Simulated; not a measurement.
## K2TiF6 (P-3m1):V_K, thermodynamic levels from a 54-atom cell

Wanted: the transition levels of a vacancy in K2TiF6 (P-3m1), from a cell of 54 host atoms with 1 K taken out.

Calculated with an electronic-structure code; place-levels on PBEsol runs: charge-transition levels and formation energies with image-charge correction and potential alignment at the atomic sites.

Most raw output is cut from this account.

### Step 1. Set-up

The cell holds 53 atoms: 11 K, 6 Ti and 36 F. Its edges and angles: a = 9.892 Å, b = 9.892 Å, c = 9.271 Å, α = 90.0°, β = 90.0°, γ = 120.0°. It derives from K2TiF6 (space group P-3m1). Nearest the centre at fractional (0.667, 0.667, 0.650): F44 at 2.81 Å, F37 at 2.81 Å, F41 at 2.81 Å, F51 at 2.88 Å, F50 at 2.88 Å, F46 at 2.88 Å, F47 at 2.88 Å, F49 at 2.88 Å.

Screening for the image-charge correction: ε∞ = (2.35, 2.35, 2.30), ε0 = (9.46, 9.46, 10.69), from a response run on this crystal (DFPT, PBEsol) at that run's own cell.

The cell's shortest repeat is 9.3 Å.

### Step 2. Charge states

A transition level is the Fermi level at which two charge states cost the same, so each charge needs its own total energy, at its own relaxed structure.

Random displacements of about 0.05 Å break the site symmetry at the start, so that the relaxation can reach a distorted minimum if there is one. Forces are taken at one point at (¼, ¼, ¼). The cell holds 1 electron more than the neutral one, with a uniform background that keeps it neutral on the whole.

The sampling was tested on the host first: at the k-points planned (1x1x1 shifted 0.25 0.25 0.25) its energy lies 0.000 eV an atom from the dense-mesh value, under the bound of 0.02 eV set for this test; that bounds the host's error, not the defect's.

One state's input; the others differ in charge, spin, start and seed, and in occupations where the table says so.

qm1.relax/input.yaml reads:

```yaml
crystal:
  lattice:
    - [8.56710139, 4.94621829, 0.0]
    - [-8.56710139, 4.94621829, 0.0]
    - [0.0, 0.0, 9.27079575]
  atoms:
    - { symbol: K, position: [0.0, 0.66666667, 0.34990606] }
    - { symbol: K, position: [0.33333333, 0.33333333, 0.34990606] }
    - { symbol: K, position: [0.66666667, 0.0, 0.34990606] }
[... 7 atom lines left out ...]
    - { symbol: F, position: [0.49040457, 0.66666667, 0.38727706] }
[... 3 atom lines left out ...]
    - { symbol: F, position: [0.66666667, 0.49040457, 0.38727706] }
[... 2 atom lines left out ...]
    - { symbol: F, position: [0.84292877, 0.84292877, 0.38727706] }
[... 9 atom lines left out ...]
    - { symbol: K, position: [0.0, 0.66666667, 0.84990606] }
    - { symbol: K, position: [0.33333333, 0.33333333, 0.84990606] }
    - { symbol: K, position: [0.66666667, 0.0, 0.84990606] }
[... 2 atom lines left out ...]
    - { symbol: Ti, position: [0.0, 0.0, 0.5] }
    - { symbol: Ti, position: [0.33333333, 0.66666667, 0.5] }
    - { symbol: Ti, position: [0.66666667, 0.33333333, 0.5] }
[... 1 atom line left out ...]
    - { symbol: F, position: [0.49040457, 0.66666667, 0.88727706] }
[... 3 atom lines left out ...]
    - { symbol: F, position: [0.66666667, 0.49040457, 0.88727706] }
[... 2 atom lines left out ...]
    - { symbol: F, position: [0.84292877, 0.84292877, 0.88727706] }
[... 1 atom line left out ...]
    - { symbol: F, position: [0.49040457, 0.8237379, 0.61272294] }
    - { symbol: F, position: [0.8237379, 0.49040457, 0.61272294] }
[... 1 atom line left out ...]
    - { symbol: F, position: [0.50959543, 0.33333333, 0.61272294] }
    - { symbol: F, position: [0.84292877, 0.0, 0.61272294] }
    - { symbol: F, position: [0.0, 0.84292877, 0.61272294] }
    - { symbol: F, position: [0.33333333, 0.50959543, 0.61272294] }
    - { symbol: F, position: [0.66666667, 0.1762621, 0.61272294] }
  host:
    repeats: [1, 1, 2]
    atoms:
      - { symbol: K, position: [0.0, 0.66666667, 0.69981213] }
      - { symbol: K, position: [0.33333333, 0.33333333, 0.69981213] }
      # ... 25 more atoms of the perfect host
total_charge: -1
basis:
  ecutwfc: 420
  xc_grid: 2
hamiltonian:
  xc: pbesol
kpoints:
  mp_grid: { grid: [1, 1, 1], shift: [0.25, 0.25, 0.25] }
scf:
  occupations: { method: fixed }
  max_iter: 100
output:
  forces: true
  charged_corrections:
    epsilon: [2.35, 2.35, 2.3]
    static_epsilon: [9.46, 9.46, 10.69]
    defect_position: [0.666667, 0.666667, 0.650094]
relax:
  f_tol: 0.02
  max_steps: 80
  random_displacement: { amplitude: 0.05, seed: 8944 }
checkpoint:
  write: "../qm1.relax.run"
  compress: false
  write_wavefunctions: true
  write_every: 100000
```

On the command line:

```sh
$ dft run input.yaml --threads 4 --pin off --max-ram 7536MiB --backend cpu --events-out ev --progress --plain --runs-dir out
```

The relaxed structure is kept and the sampling changed to a 2×2×2 shifted mesh.

The run of this state that the levels use, under PBEsol:

qm1.point/input.yaml reads:

```yaml
crystal:
  checkpoint: "../qm1.relax.run"
  host: checkpoint
total_charge: -1
basis:
  ecutwfc: 420
  xc_grid: 2
hamiltonian:
  xc: pbesol
kpoints:
  mp_grid: { grid: [2, 2, 2], shift: [0.5, 0.5, 0.5] }
scf:
  occupations: { method: fermi_dirac, width: 0.01 }
  max_iter: 100
output:
  forces: true
  eigenvalues: true
  charged_corrections:
    epsilon: [2.35, 2.35, 2.3]
    static_epsilon: [9.46, 9.46, 10.69]
    defect_position: [0.666667, 0.666667, 0.650094]
  eigenstates: { localisation: true }
  populations: true
  band_densities: [{ bands: [v1, v1] }, { bands: [c1, c1] }]
  write_density: true
  write_potential: true
  volumetric_format: npy
checkpoint:
  read: "../qm1.relax.run"
  write: "../qm1.point.run"
  compress: false
  write_wavefunctions: false
  write_every: 100000
```

Relaxations under PBEsol at one point at (¼, ¼, ¼); times on 4 threads of Arm Neoverse N1, shared host:

| charge | moment (μB) | occupations | outcome | steps | largest displacement against the far atoms (Å) | time |
| --- | --- | --- | --- | --- | --- | --- |
| −1 | 0 | fixed | converged | 4 | 0.27 | 73 s |
| 0 | 1 | fixed | not converged | - | - | 3.9 min |
| 0 | 1 | fermi-dirac | converged | 6 | 0.26 | 7.9 min |
| +1 | 0 | fixed | not converged | - | - | 95 s |
| +1 | 0 | fermi-dirac | converged | 5 | 0.26 | 3 min |
| +1 | 2 | fixed | converged | 7 | 0.25 | 8.8 min |

Single points under PBEsol at a 2×2×2 shifted mesh; times on 4 threads of Arm Neoverse N1, shared host:

| charge | moment (μB) | occupations | outcome | time |
| --- | --- | --- | --- | --- |
| −1 | 0 | fermi-dirac | converged | 1.8 min |
| 0 | 1 | fermi-dirac | converged | 6 min |
| +1 | 0 | fermi-dirac | converged | 2.6 min |
| +1 | 2 | fermi-dirac | converged | 7.1 min |

Distances (Å) from the ideal centre to the nearest atoms after relaxation with PBEsol:

| charge | moment (μB) | 1. | 2. | 3. | 4. | 5. | 6. |
| --- | --- | --- | --- | --- | --- | --- | --- |
| −1 | 0 | F 2.88 | F 2.88 | F 2.89 | F 2.98 | F 2.98 | F 2.98 |
| 0 | 1 | F 2.89 | F 2.89 | F 2.89 | F 2.98 | F 2.98 | F 2.98 |
| +1 | 0 | F 2.89 | F 2.89 | F 2.90 | F 2.97 | F 2.97 | F 2.97 |
| +1 | 2 | F 2.89 | F 2.89 | F 2.91 | F 2.97 | F 2.97 | F 2.97 |

### Step 3. place-levels, PBEsol

A charged cell interacts with its images and the background, and its potential has another zero than the host's. place-levels removes the first by a point-charge model, screened by the static dielectric constant since the ions have relaxed around the charge, and the second by comparing potentials at atoms far from the defect.

The host is a run of the defect-free crystal in the same cutoffs, grids and k-points, so that basis and sampling errors cancel in part in the differences. Its band edges come from a run of the primitive cell that searches the zone for them. The host is run in a cell of 27 atoms on a matching mesh. Chemical potentials are energies per atom of K (bcc), run with the same functional and cutoff.

levels.point.yaml reads:

```yaml
host:
  run: host.point.run
  levels_from: { run: edges.point.run }
states: [qm1.point.run, q0_M1.point.run, qp1.point.run, qp1_M2.point.run]
geometry_from:
  qm1.point.run: qm1.relax.run
  q0_M1.point.run: q0_M1.relax_smeared.run
  qp1.point.run: qp1.relax_smeared.run
  qp1_M2.point.run: qp1_M2.relax.run
  host.point.run: host.relax.run
chemical_potentials:
  K:
    energy: -1516.029766
    dataset: <sha256 of the dataset>
epsilon: [2.35, 2.35, 2.3]
static_epsilon: [9.46, 9.46, 10.69]
vertical:
  - { from: qm1.point.run, to: qm1.point_neutral.run }
  - { from: qp1.point.run, to: qp1.point_neutral.run }
  - { from: qp1_M2.point.run, to: qp1_M2.point_neutral.run }
```

On the command line:

```sh
$ dft place-levels levels.point.yaml -- --threads 4 --pin off --max-ram 7536MiB
```

Wall time 0.76 s (4 threads of Arm Neoverse N1, shared host).

Under PBEsol the gap is 5.01 eV, (+1/0) 0.00 (with band filling), (0/−1) 0.17 eV.

Levels between the charges placed, in eV above the valence top:

|  | gap (eV) | (+1/0) | (0/−1) |
| --- | --- | --- | --- |
| PBEsol | 5.01 | 0.00 | 0.17 |

Corrections by state:

| charge | moment (μB) | image terms and alignment (eV) | band filling (eV) | ε used | over the lowest of its charge, as the program ranks them, band filling apart (eV) |
| --- | --- | --- | --- | --- | --- |
| +1 | 2.0 | -0.394 | -0.074 | principal values (9.46, 9.46, 10.69) | 0.000 |
| 0 | 1.0 | 0.000 | - | - | 0.000 |
| −1 | 0.0 | 0.539 | - | principal values (9.46, 9.46, 10.69) | 0.000 |
| +1 | 0.0 | -0.394 | - | principal values (9.46, 9.46, 10.69) | 0.050 |

The charged structures listed were also run neutral, and place-levels reads from each pair, by the potential or the spins, how wide the charge is by which they differ; that can be the carrier of either run.

| charge | rms radius (Å) | spread where it is widest against the cell (Å) | wide from (Å) | reading |
| --- | --- | --- | --- | --- |
| +1 | 6.2 | 3.56 | 1.48 | wide |
| −1 | 6.0 | 3.52 | 1.48 | wide |

The neutral runs of these pairs need not share the spin of the lowest neutral state, and very wide values only mean spread over the cell.

From the program's caveats on the states, each cut to its opening words:

- charge +1 (2 μB), +1: it parts from the run at its places by a charge that spreads by about 3.6 Å along one vector (1.5 Å or more is wide), by its potential at epsilon [2.35, 2.35, [...]
- charge +1 (2 μB): a band-filling correction moves a carrier to the host's band edge, which changes its energy by -0.074 eV
- charge +1 (2 μB): its displacements don't fall off away from the defect: farther atoms stand 0.068 Å off the host's places
- charge 0 (1 μB): its displacements don't fall off away from the defect: farther atoms stand 0.065 Å off the host's places
- charge −1: it parts from the run at its places by a charge that spreads by about 3.5 Å along one vector (1.5 Å or more is wide), by its potential at epsilon [2.35, 2.35, [...]
- charge −1: its displacements don't fall off away from the defect: farther atoms stand 0.063 Å off the host's places
- charge +1: its displacements don't fall off away from the defect: farther atoms stand 0.066 Å off the host's places

Chemical potentials of the elements' reference phases, run alike. Formation energies (elemental references), with the Fermi level at the valence top and at the conduction bottom (gap 5.01 eV):

| charge | at valence top (eV) | at conduction bottom (eV) | correction included (eV) |
| --- | --- | --- | --- |
| +1 | 6.99 | 12.00 | -0.47 |
| 0 | 6.99 | 6.99 | 0.00 |
| −1 | 7.16 | 2.15 | 0.54 |

| Fermi level (eV) | lowest formation energy (eV) |
| --- | --- |
| 0.00 | 6.99 |
| 0.45 | 6.71 |
| 0.91 | 6.25 |
| 1.36 | 5.80 |
| 1.82 | 5.34 |
| 2.27 | 4.89 |
| 2.73 | 4.43 |
| 3.19 | 3.97 |
| 3.64 | 3.52 |
| 4.10 | 3.06 |
| 4.55 | 2.61 |
| 5.01 | 2.15 |

### Step 4. Placing the levels, r2SCAN

r2SCAN on the same structure is run to see how far the result rests on the functional, though not on the errors that semilocal functionals share; the sampling changes too, to one point at (¼, ¼, ¼), so differences hold both changes.

qm1.r2scan/input.yaml reads:

```yaml
crystal:
  checkpoint: "../qm1.relax.run"
  host: checkpoint
total_charge: -1
basis:
  ecutwfc: 500
  xc_grid: 2
hamiltonian:
  xc: r2scan
kpoints:
  mp_grid: { grid: [1, 1, 1], shift: [0.25, 0.25, 0.25] }
scf:
  occupations: { method: fermi_dirac, width: 0.01 }
  max_iter: 100
output:
  forces: true
  eigenvalues: true
  charged_corrections:
    epsilon: [2.35, 2.35, 2.3]
    static_epsilon: [9.46, 9.46, 10.69]
    defect_position: [0.666667, 0.666667, 0.650094]
checkpoint:
  write: "../qm1.r2scan.run"
  compress: false
  write_wavefunctions: false
  write_every: 100000
```

Elapsed: 44 s, on 4 threads; peak memory 1.9 GiB.

levels.r2scan.yaml reads:

```yaml
host:
  run: host.r2scan.run
  levels_from: { run: edges.r2scan.run }
states: [qm1.r2scan.run, q0_M1.r2scan.run, qp1.r2scan.run, qp1_M2.r2scan.run]
geometry_from:
  qm1.r2scan.run: qm1.relax.run
  q0_M1.r2scan.run: q0_M1.relax_smeared.run
  qp1.r2scan.run: qp1.relax_smeared.run
  qp1_M2.r2scan.run: qp1_M2.relax.run
  host.r2scan.run: host.relax.run
chemical_potentials:
  K:
    energy: -1542.480493
    dataset: <sha256 of the dataset>
```

On the command line:

```sh
$ dft place-levels levels.r2scan.yaml -- --threads 4 --pin off --max-ram 7536MiB
```

Wall time 0.38 s (4 threads).

Under r2SCAN the gap is 5.49 eV, (+1/0) 0.00 (with band filling), (0/−1) 0.19 eV; the stage before (PBEsol, at other k-points) gave a gap of 5.01 eV and levels within 0.03 eV of these.

### Step 5. A changed set-up

In this try the input is made faulty on purpose, to show what that does.

A choice is tested by changing it alone.

levels.try0.yaml is levels.point.yaml with these lines changed:

```diff
-static_epsilon: [9.46, 9.46, 10.69]
+static_epsilon: [2.35, 2.35, 2.3]
```

On the command line:

```sh
$ dft place-levels levels.try0.yaml -- --threads 4 --pin off --max-ram 7536MiB
```

Elapsed: 0.65 s, on 4 threads of Arm Neoverse N1, shared host.

The change: the electronic dielectric constant for relaxed ions.

Levels in eV above the valence top; the changed ones are not the defect's:

|  | gap (eV) | (+1/0) | (0/−1) |
| --- | --- | --- | --- |
| changed | 5.01 | 0.00 | 0.62 |
| as set up | 5.01 | 0.00 | 0.17 |

The largest shift is 0.46 eV, band-filling terms included.

### Step 6. The ladder

Levels between neighbouring charges, in eV above each run's own valence top:

|  | gap (eV) | (+1/0) | (0/−1) | CPU time a state at this stage (restarts are quicker than cold starts) |
| --- | --- | --- | --- | --- |
| PBEsol, 2×2×2 shifted mesh | 5.01 | 0.00 | 0.17 | 17 min |
| r2SCAN on PBEsol structures, (¼, ¼, ¼) | 5.49 | 0.00 | 0.19 | 10 min |

### Step 7. What came out

| Property | Result |
| --- | --- |
| gap of the host | 5.01 eV (PBEsol) |
| level (plus 1/0) | 0.00 eV above the valence top (-0.07 eV above the valence top without the band-filling term) |
| level (0/minus 1) | 0.17 eV above the valence top |
| lowest of the charges placed, just above the valence top (0.02 eV) | 0 |
| lowest of the charges placed, just below the conduction bottom (0.02 eV) | −1 |
| lowest formation energy at mid-gap of the charges run, elemental references | 4.66 eV |

Of the charges placed (−1, 0 and +1), the lowest changes at 0.17 eV (0/−1) above the valence top, in a gap of 5.01 eV. (0/−1) lies nearer to a band edge than the share of the finite-size correction in it (0.54 eV), and that correction holds for a localised charge alone. Charges below −1 were not placed, so these runs say nothing of levels that involve them. States placed: +1 at 2 μB and 0 μB; 0 at 1 μB; −1 at 0 μB. Other spin states or structures, where not listed, weren't placed. The program finds carriers beyond a band edge of the host and adds a band-filling term at charge +1 (-0.07 eV); steps to such a charge show no bound level, and a defect level inside a band would be read the same way. Limits: PBEsol makes the gap too small and tends to spread out bound carriers; where a gas molecule sets a chemical potential or the host's formation energy, its binding is uncorrected.

[Logs are printed without paths, hosts, clocks, repeated set-up lines and the standing remarks that a program may print on its own settings, such as how far it seeks lower states.]

[Hosts, paths, dates, database ids (printed as entryN), source tags and the programs' standing remarks are cut or masked in the printed files.]

[Where a table of states has a column of steps, it counts the stored structures, which are thinned; the runs took as many ionic steps or more.]

[A defect's name tells the site on which it was built; relaxed atoms can leave that site.]

[For some hosts the program warned that the k-mesh of the response run may be too coarse for force constants and the static dielectric constant; such warnings are not shown here.]
